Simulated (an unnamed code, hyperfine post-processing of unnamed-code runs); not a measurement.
# BaF2: muon and muonium states

Wanted: stable muon positions in BaF2, their energies and their couplings to electrons and nuclei. The muon is a hydrogen atom in the runs.

Main program and level: unnamed code; DFT, PBE, plane-wave PAW, PAW set soft_2, spin-polarised where the cell is neutral, scalar-relativistic.

Report form: the programs' logs are mostly left out.

### 1. The starting structure

The cell holds 25 atoms: 8 Ba, 16 F and 1 H. Cell: a = 6.714 Å, b = 7.979 Å, c = 8.105 Å, α = 90.0°, β = 90.0°, γ = 90.0°. It derives from BaF2. Nearest the centre at fractional (0.057, 0.655, 0.379): H25 at 0.00 Å, F24 at 2.01 Å, F23 at 2.07 Å, Ba1 at 2.09 Å, F17 at 2.13 Å, Ba7 at 2.23 Å, F13 at 2.58 Å, F19 at 2.66 Å. The cell carries charge +1.

### 2. Start at (0.057, 0.655, 0.379), cell charge +1

The muon is put into a void, 2.01 Å from the nearest atom. The cell has one electron fewer, as for a bare positive muon.

The input, input.yaml:

```yaml
crystal:
  lattice:
    - [6.71352662, 0.0, 0.0]
    - [0.0, 0.0, -7.97851119]
    - [0.0, 8.10521782, 0.0]
  atoms:
    - { symbol: Ba, position: [0.74916096, 0.61679059, 0.375] }
    - { symbol: Ba, position: [0.74916096, 0.61679059, 0.875] }
    - { symbol: Ba, position: [0.75083904, 0.11679059, 0.125] }
    - { symbol: Ba, position: [0.75083904, 0.11679059, 0.625] }
    - { symbol: Ba, position: [0.25083904, 0.38320941, 0.125] }
    - { symbol: Ba, position: [0.25083904, 0.38320941, 0.625] }
    - { symbol: Ba, position: [0.24916096, 0.88320941, 0.375] }
    - { symbol: Ba, position: [0.24916096, 0.88320941, 0.875] }
[... 13 atom lines left out ...]
    - { symbol: F, position: [0.64232027, 0.4306922, 0.625] }
    - { symbol: F, position: [0.03040826, 0.67041393, 0.125] }
    - { symbol: F, position: [0.03040826, 0.67041393, 0.625] }
    - { symbol: H, position: [0.05745, 0.65468, 0.3787] }
total_charge: 1
kpoints:
  mp_grid: { grid: [2, 2, 2] }
scf:
  lower_state_search: "off"
  occupations: { method: fermi_dirac, width: 0.02 }
hamiltonian:
  xc: pbe
output:
  efg: { contact_densities: true, quadrupole_moments_barn: { Ba: 0.236 } }
  forces: true
# [... lines on directions and stored grids left out ...]
relax:
  f_tol: 0.03
  max_steps: 35
```

Command:

```sh
> dft run input.yaml --threads 2 --pin off --max-ram 5120MiB --backend cpu --events-out ev --progress --plain --runs-dir out
```

The job ended after 2.9 min (2 threads of Arm Neoverse V1, shared host; peak memory 1.1 GiB).

Relaxation path:

| step | energy less that of the first step (eV) | largest force component (eV/Å) |
| --- | --- | --- |
| 1 | 0.0000 | 2.2610 |
| 2 | -1.4234 | 1.7452 |
| 3 | -2.4604 | 1.8243 |
| 4 | -3.4685 | 1.5586 |
| 5 | -4.1558 | 1.2112 |
| 6 | -4.5133 | 0.8432 |
| 7 | -4.7749 | 0.3620 |
| 8 | -4.8779 | 0.4511 |
| 9 | -4.9489 | 0.1342 |
| 10 | -4.9634 | 0.0617 |
| 11 | -4.9672 | 0.0191 |

The atoms that moved most (Å):

| atom | dx | dy | dz | length |
| --- | --- | --- | --- | --- |
| H25 | 0.817 | 0.994 | 0.207 | 1.304 |
| F17 | -0.335 | 0.255 | -0.138 | 0.443 |
| F24 | 0.221 | -0.292 | 0.034 | 0.367 |
| Ba6 | 0.088 | 0.176 | 0.281 | 0.343 |
| Ba7 | 0.001 | -0.193 | -0.282 | 0.342 |
| F11 | -0.032 | -0.188 | -0.117 | 0.223 |
| F10 | -0.040 | -0.175 | -0.054 | 0.187 |
| Ba5 | -0.118 | 0.068 | -0.099 | 0.168 |

The relaxed structure:

```xyz
25
Lattice="6.7135 0.0000 0.0000 0.0000 0.0000 -7.9785 0.0000 8.1052 0.0000" Properties=species:S:1:pos:R:3 pbc="T T T"
Ba    4.9222    3.0086   -4.9558
Ba    4.9531    7.1398   -4.8670
Ba    5.0070    0.8678   -0.9176
Ba    5.0509    4.9577   -0.9120
Ba    1.5656    1.0808   -3.1562
Ba    1.7717    5.2420   -2.7764
Ba    1.6734    2.8462   -7.3285
Ba    1.6843    7.0339   -7.0166
F     3.5047    0.9897   -6.6016
F     3.5207    4.8911   -6.6724
F     0.9239    0.8256   -0.6696
F     0.9030    5.0276   -0.4267
F     5.7489    2.9154   -7.4443
F     5.7493    6.9787   -7.3275
F     3.0991    3.0220   -1.4904
F     3.1879    6.9679   -1.2737
F     2.0662    3.2942   -4.6804
F     2.3373    7.0770   -4.5122
F     6.5498    3.1147   -2.6747
F     6.4825    7.0903   -2.6780
F     4.1944    1.0547   -3.4420
F     4.3110    5.0462   -3.4718
F     0.1134    1.0228   -5.3392
F     0.4247    4.7738   -5.3149
H     1.2031    4.0635   -5.0160
```

Nearest to the muon at the end: F 1.10 Å, F 1.20 Å, Ba 2.59 Å, Ba 2.66 Å, F 2.87 Å, F 2.97 Å. The second moment of the nuclear dipoles gives a zero-field width Δ of 1.531 μs⁻¹; so close to fluorine the signal oscillates rather than decays.

With ¹⁹F at 1.10 Å and ¹⁹F at 1.20 Å as the nearest spin-1/2 nuclei, the zero-field signal is simulated from their dipoles alone.

Zero field, powder, muon with the nuclei of the cluster table alone, static positions. Table of muon polarisation, P(t) by time:

| time (μs) | muon polarisation, P(t) |
| --- | --- |
| 0.0 | 1 |
| 0.5 | 0.541 |
| 1.0 | 0.134 |
| 1.5 | 0.495 |
| 2.0 | 0.640 |
| 2.5 | 0.319 |
| 3.0 | 0.353 |
| 3.5 | 0.481 |
| 4.0 | 0.216 |
| 4.5 | 0.280 |
| 5.0 | 0.730 |
| 5.5 | 0.535 |
| 6.0 | 0.0621 |
| 6.5 | 0.404 |
| 7.0 | 0.838 |
| 7.5 | 0.442 |
| 8.0 | 0.129 |
| 8.5 | 0.454 |
| 9.0 | 0.529 |
| 9.5 | 0.310 |
| 10.0 | 0.473 |
| 10.5 | 0.540 |
| 11.0 | 0.201 |
| 11.5 | 0.371 |
| 12.0 | 0.936 |
| 12.5 | 0.708 |
| 13.0 | 0.139 |
| 13.5 | 0.385 |
| 14.0 | 0.763 |
| 14.5 | 0.439 |
| 15.0 | 0.216 |

The relaxation ends 199 meV an atom lower, with a largest force component of 0.019 eV/Å.

### 3. Start at (0.057, 0.655, 0.379), neutral cell

The muon is put into a void, 2.01 Å from the nearest atom. The cell keeps the electron, as for muonium.

Edit input.yaml of step 2 so:

```diff
@@ -30,4 +30,5 @@
     - { symbol: F, position: [0.03040826, 0.67041393, 0.625] }
-    - { symbol: H, position: [0.05745, 0.65468, 0.3787] }
-total_charge: 1
+    - { symbol: H, position: [0.05745, 0.65468, 0.3787], spin: 0.8 }
+magnetization:
+  spin_polarized: true
 kpoints:
```

Wall time 3.2 min (2 threads); peak memory 1.3 GiB.

Step by step:

| step | energy less that of the first step (eV) | largest force component (eV/Å) |
| --- | --- | --- |
| 1 | 0.0000 | 1.5165 |
| 2 | -0.2259 | 0.9521 |
| 3 | -0.3762 | 0.2391 |
| 4 | -0.4198 | 0.0992 |
| 5 | -0.4285 | 0.0375 |
| 6 | -0.4296 | 0.0064 |

The atoms that moved most (Å):

| atom | dx | dy | dz | length |
| --- | --- | --- | --- | --- |
| H25 | 0.320 | -0.026 | 0.532 | 0.621 |
| F24 | -0.017 | 0.132 | -0.010 | 0.134 |
| F23 | -0.018 | -0.128 | -0.009 | 0.130 |
| Ba7 | 0.008 | 0.001 | -0.100 | 0.101 |
| F9 | -0.043 | 0.027 | -0.063 | 0.081 |
| F17 | 0.080 | 0.001 | -0.009 | 0.081 |
| F10 | -0.043 | -0.025 | -0.063 | 0.080 |
| F19 | -0.042 | 0.001 | 0.049 | 0.064 |

The relaxed structure:

```
Ba F H
1.0
     6.71353    0.00000    0.00000
     0.00000    0.00000   -7.97851
     0.00000    8.10522    0.00000
Ba F H
8 16 1
Direct
  0.74318 0.61950 0.37507
  0.74788 0.61779 0.87513
  0.74854 0.11809 0.12570
  0.74855 0.11809 0.62455
  0.24861 0.38613 0.12129
  0.24870 0.38611 0.62906
  0.25035 0.89578 0.37513
  0.24462 0.88515 0.87512
  0.52395 0.83745 0.12832
  0.52394 0.83748 0.62194
  0.13989 0.07359 0.12373
  0.13986 0.07362 0.62652
  0.85806 0.93073 0.37513
  0.85169 0.93485 0.87514
  0.46885 0.17256 0.37513
  0.46654 0.17233 0.87508
  0.36965 0.57041 0.37513
  0.35947 0.57170 0.87517
  0.96332 0.32346 0.37508
  0.97109 0.33401 0.87514
  0.63997 0.43225 0.12519
  0.64005 0.43230 0.62503
  0.02771 0.67159 0.10916
  0.02781 0.67166 0.64129
  0.10515 0.58806 0.37549
```

Nearest to the muon at the end: F 1.78 Å, F 2.31 Å, F 2.32 Å, F 2.32 Å, Ba 2.44 Å, Ba 2.64 Å. The cell keeps 1.00 μB; muon coupling A_iso 4153 MHz.

### 4. Start at (0.694, 0.880, 0.250), cell charge +1

The muon is put 1.55 Å from its nearest atom, a rough guess at a bonding site. The cell has one electron fewer, as for a bare positive muon.

Edit input.yaml of step 3 so:

```diff
@@ -30,5 +30,4 @@
     - { symbol: F, position: [0.03040826, 0.67041393, 0.625] }
-    - { symbol: H, position: [0.05745, 0.65468, 0.3787], spin: 0.8 }
-magnetization:
-  spin_polarized: true
+    - { symbol: H, position: [0.69404, 0.88014, 0.25] }
+total_charge: 1
 kpoints:
@@ -43,3 +42,2 @@
   forces: true
-# [... lines on directions and stored grids left out ...]
 relax:
```

Wall time 2.1 min (2 threads); peak memory 1 GiB; 4 min of CPU time.

Relaxation path:

| step | energy less that of the first step (eV) | largest force component (eV/Å) |
| --- | --- | --- |
| 1 | 0.0000 | 2.6864 |
| 2 | -1.7252 | 2.3134 |
| 3 | -2.7197 | 1.1036 |
| 4 | -2.8287 | 1.8281 |
| 5 | -3.0045 | 0.0946 |
| 6 | -3.0089 | 0.0467 |
| 7 | -3.0114 | 0.0199 |

The atoms that moved most (Å):

| atom | dx | dy | dz | length |
| --- | --- | --- | --- | --- |
| F13 | -0.306 | -0.298 | 0.130 | 0.447 |
| Ba3 | 0.123 | -0.213 | -0.289 | 0.380 |
| F9 | 0.253 | 0.241 | -0.042 | 0.352 |
| Ba1 | 0.040 | 0.154 | 0.271 | 0.314 |
| F22 | 0.008 | 0.148 | 0.106 | 0.183 |
| Ba4 | -0.083 | -0.107 | 0.090 | 0.162 |
| F20 | 0.073 | 0.088 | -0.097 | 0.150 |
| F23 | -0.002 | 0.135 | 0.039 | 0.141 |

Final coordinates:

```cif
data_structure
_symmetry_space_group_name_H-M 'P 1'
_symmetry_Int_Tables_number 1
_cell_length_a 6.7135
_cell_length_b 7.9785
_cell_length_c 8.1052
_cell_angle_alpha 90.000
_cell_angle_beta 90.000
_cell_angle_gamma 90.000
_cell_volume 434.15
loop_
_atom_site_label
_atom_site_type_symbol
_atom_site_fract_x
_atom_site_fract_y
_atom_site_fract_z
_atom_site_occupancy
Ba1 Ba 0.75514 0.58287 0.39395 1
Ba2 Ba 0.75676 0.62187 0.87737 1
Ba3 Ba 0.76916 0.15303 0.09871 1
Ba4 Ba 0.73846 0.10557 0.61185 1
Ba5 Ba 0.25824 0.38742 0.13367 1
Ba6 Ba 0.25175 0.38626 0.63784 1
Ba7 Ba 0.23837 0.88062 0.37440 1
Ba8 Ba 0.24348 0.89153 0.86481 1
F9 F 0.56807 0.83482 0.15471 1
F10 F 0.52207 0.83230 0.61935 1
F11 F 0.14749 0.06661 0.12283 1
F12 F 0.12984 0.07019 0.61544 1
F13 F 0.81206 0.91437 0.33818 1
F14 F 0.85345 0.93571 0.87221 1
F15 F 0.48059 0.16682 0.36154 1
F16 F 0.47144 0.16567 0.87051 1
F17 F 0.36217 0.56853 0.38542 1
F18 F 0.36231 0.58295 0.88407 1
F19 F 0.96733 0.31468 0.37244 1
F20 F 0.98044 0.34174 0.88582 1
F21 F 0.64046 0.44797 0.12479 1
F22 F 0.64349 0.41737 0.64330 1
F23 F 0.03009 0.66551 0.14167 1
F24 F 0.02775 0.67424 0.62305 1
H25 H 0.68363 0.87150 0.24210 1
```

Nearest to the muon at the end: F 1.09 Å, F 1.21 Å, Ba 2.59 Å, Ba 2.65 Å, F 2.89 Å, F 2.96 Å. The second moment of the nuclear dipoles gives a zero-field width Δ of 1.534 μs⁻¹; so close to fluorine the signal oscillates rather than decays.

### 5. Start at (0.684, 0.871, 0.242), neutral cell

The electron is added to the relaxed positive state, to see whether it binds there.

The input, input.yaml:

```yaml
crystal:
  lattice:
    - [6.71352662, 0.0, 0.0]
    - [0.0, 0.0, -7.97851119]
    - [0.0, 8.10521782, 0.0]
  atoms:
    - { symbol: Ba, position: [0.7551393963, 0.582867328, 0.3939452674] }
    - { symbol: Ba, position: [0.7567557643, 0.6218677862, 0.8773691321] }
    - { symbol: Ba, position: [0.7691576659, 0.1530339681, 0.0987128703] }
    - { symbol: Ba, position: [0.7384605433, 0.1055651846, 0.6118451195] }
    - { symbol: Ba, position: [0.2582433393, 0.3874157421, 0.133672433] }
    - { symbol: Ba, position: [0.2517531601, 0.386259346, 0.6378395493] }
    - { symbol: Ba, position: [0.2383727452, 0.8806234737, 0.3743961956] }
    - { symbol: Ba, position: [0.2434848355, 0.8915318529, 0.8648121206] }
[... 13 atom lines left out ...]
    - { symbol: F, position: [0.6434913199, 0.4173715968, 0.6432986934] }
    - { symbol: F, position: [0.0300895934, 0.6655061397, 0.1416673963] }
    - { symbol: F, position: [0.0277533737, 0.6742350356, 0.6230493078] }
    - { symbol: H, position: [0.6836349799, 0.8714954631, 0.2420982751], spin: 0.8 }
magnetization:
  spin_polarized: true
kpoints:
  mp_grid: { grid: [2, 2, 2] }
scf:
  lower_state_search: "off"
  occupations: { method: fermi_dirac, width: 0.02 }
hamiltonian:
  xc: pbe
output:
  efg: { contact_densities: true, quadrupole_moments_barn: { Ba: 0.236 } }
  forces: true
# [... lines on directions and stored grids left out ...]
relax:
  f_tol: 0.03
  max_steps: 35
```

Run time: 16 min. Hardware: 2 threads; peak memory 1.3 GiB.

Step by step:

| step | energy less that of the first step (eV) | largest force component (eV/Å) |
| --- | --- | --- |
| 1 | 0.0000 | 0.3109 |
| 2 | -0.0178 | 0.4677 |
| 3 | -0.1043 | 0.2398 |
| 4 | -0.1350 | 0.2308 |
| 5 | -0.1530 | 0.1412 |
| 6 | -0.1758 | 0.3093 |
| 7 | -0.1396 | 0.5585 |
| 8 | -0.2234 | 0.0515 |
| 9 | -0.2370 | 0.1272 |
| 10 | -0.2394 | 0.1039 |
| 11 | -0.2159 | 0.1591 |
| 12 | -0.2436 | 0.1171 |
| 13 | -0.2423 | 0.0603 |
| 14 | -0.2452 | 0.0547 |
| 15 | -0.2427 | 0.0714 |
| 16 | -0.2464 | 0.0078 |

Relaxation steps 7, 11, 13, 15 were tried and not accepted.

The atoms that moved most (Å):

| atom | dx | dy | dz | length |
| --- | --- | --- | --- | --- |
| F9 | 0.472 | 0.407 | 0.121 | 0.635 |
| H25 | 0.495 | 0.338 | -0.018 | 0.600 |
| F13 | 0.418 | 0.268 | -0.114 | 0.510 |
| Ba7 | 0.182 | -0.224 | -0.039 | 0.291 |
| F16 | -0.140 | -0.150 | -0.149 | 0.254 |
| Ba3 | -0.213 | -0.061 | 0.098 | 0.242 |
| F11 | -0.202 | -0.098 | -0.047 | 0.229 |
| F24 | -0.120 | 0.100 | 0.131 | 0.204 |

Final coordinates:

```xyz
25
Lattice="6.7135 0.0000 0.0000 0.0000 0.0000 -7.9785 0.0000 8.1052 0.0000" Properties=species:S:1:pos:R:3 pbc="T T T"
Ba    5.0524    3.2310   -4.6090
Ba    4.9449    7.1804   -5.0154
Ba    4.9505    0.7394   -1.1233
Ba    4.9891    4.9897   -0.9264
Ba    1.5992    1.0169   -3.0691
Ba    1.6241    5.1375   -3.0848
Ba    1.7819    2.8101   -7.0649
Ba    1.5783    6.8587   -7.1259
F     4.2859    1.6612   -6.5397
F     3.5561    4.9081   -6.6594
F     0.7882    0.8977   -0.5787
F     0.9280    4.8446   -0.6031
F     5.8702    3.0094   -7.4089
F     5.7129    6.9921   -7.4746
F     3.2792    2.9223   -1.3457
F     3.0254    6.9052   -1.4713
F     2.3611    3.0778   -4.5062
F     2.3034    7.1219   -4.6187
F     6.4817    3.0614   -2.5276
F     6.4277    7.0778   -2.6490
F     4.1955    1.0220   -3.5219
F     4.2248    5.2335   -3.3851
F     0.1101    1.1394   -5.2362
F     0.0667    5.1504   -5.2482
H     5.0845    2.3005   -6.9714
```

Nearest to the muon at the end: F 1.11 Å, F 1.15 Å, Ba 2.54 Å, Ba 2.64 Å, F 2.72 Å, F 3.03 Å. The cell keeps 1.00 μB; muon coupling A_iso 29.47 MHz.

### 6. The sites together

| start | cell charge | energy above the lowest of this charge (eV) | nearest atoms (Å) | A_iso (MHz) | Δ (μs⁻¹) |
| --- | --- | --- | --- | --- | --- |
| 1 | +1 | 0.00 | F 1.10, F 1.20 | - | 1.531 |
| 1 | 0 | 0.00 | F 1.78, F 2.31 | 4153 | - |
| 2 | +1 | 0.00 | F 1.09, F 1.21 | - | 1.534 |
| 2 | 0 | 1.46 | F 1.11, F 1.15 | 29.47 | - |

### 7. Results

```
lowest site found, positive muon : F 1.10, F 1.20 Å; Δ 1.531 μs⁻¹
lowest site found, muonium       : F 1.78, F 2.31 Å; A_iso 4153 MHz
```

**Reading.** The positive muon sits between two fluorines, the F–μ–F state. The lowest neutral state keeps 93 % of free muonium's measured coupling (4463 MHz, which PBE overshoots by a few per cent), a compact atom in a cage. In zero field the polarisation of the positive muon would oscillate slowly, by dipolar coupling to the two nearest spins. Free of nuclear spins, muonium would precess near 14 MHz per mT in a weak transverse field; couplings to neighbouring nuclei split and damp that line. Two starts end with the same nearest neighbours, probably on sites alike in the crystal; the cell's shape and the force tolerance can still part their energies a little. Only a few starting points were tried, so a lower site may exist. The muon is held at rest: its zero-point motion, several tenths of an eV, can reorder sites and changes contact couplings. A charged cell sits in a uniform background, and the muon's images lie only 6.7 Å apart, which can shift site energies by tenths of an eV. Semilocal functionals tend to spread the electron of a neutral centre too far.

[Logs are printed without paths, hosts, clocks, repeated set-up lines and the standing remarks that a program may print on its own settings, such as how far it seeks lower states.]

[Hosts, paths, dates, database ids (printed as entryN), source tags and the programs' standing remarks are cut or masked in the printed files.]
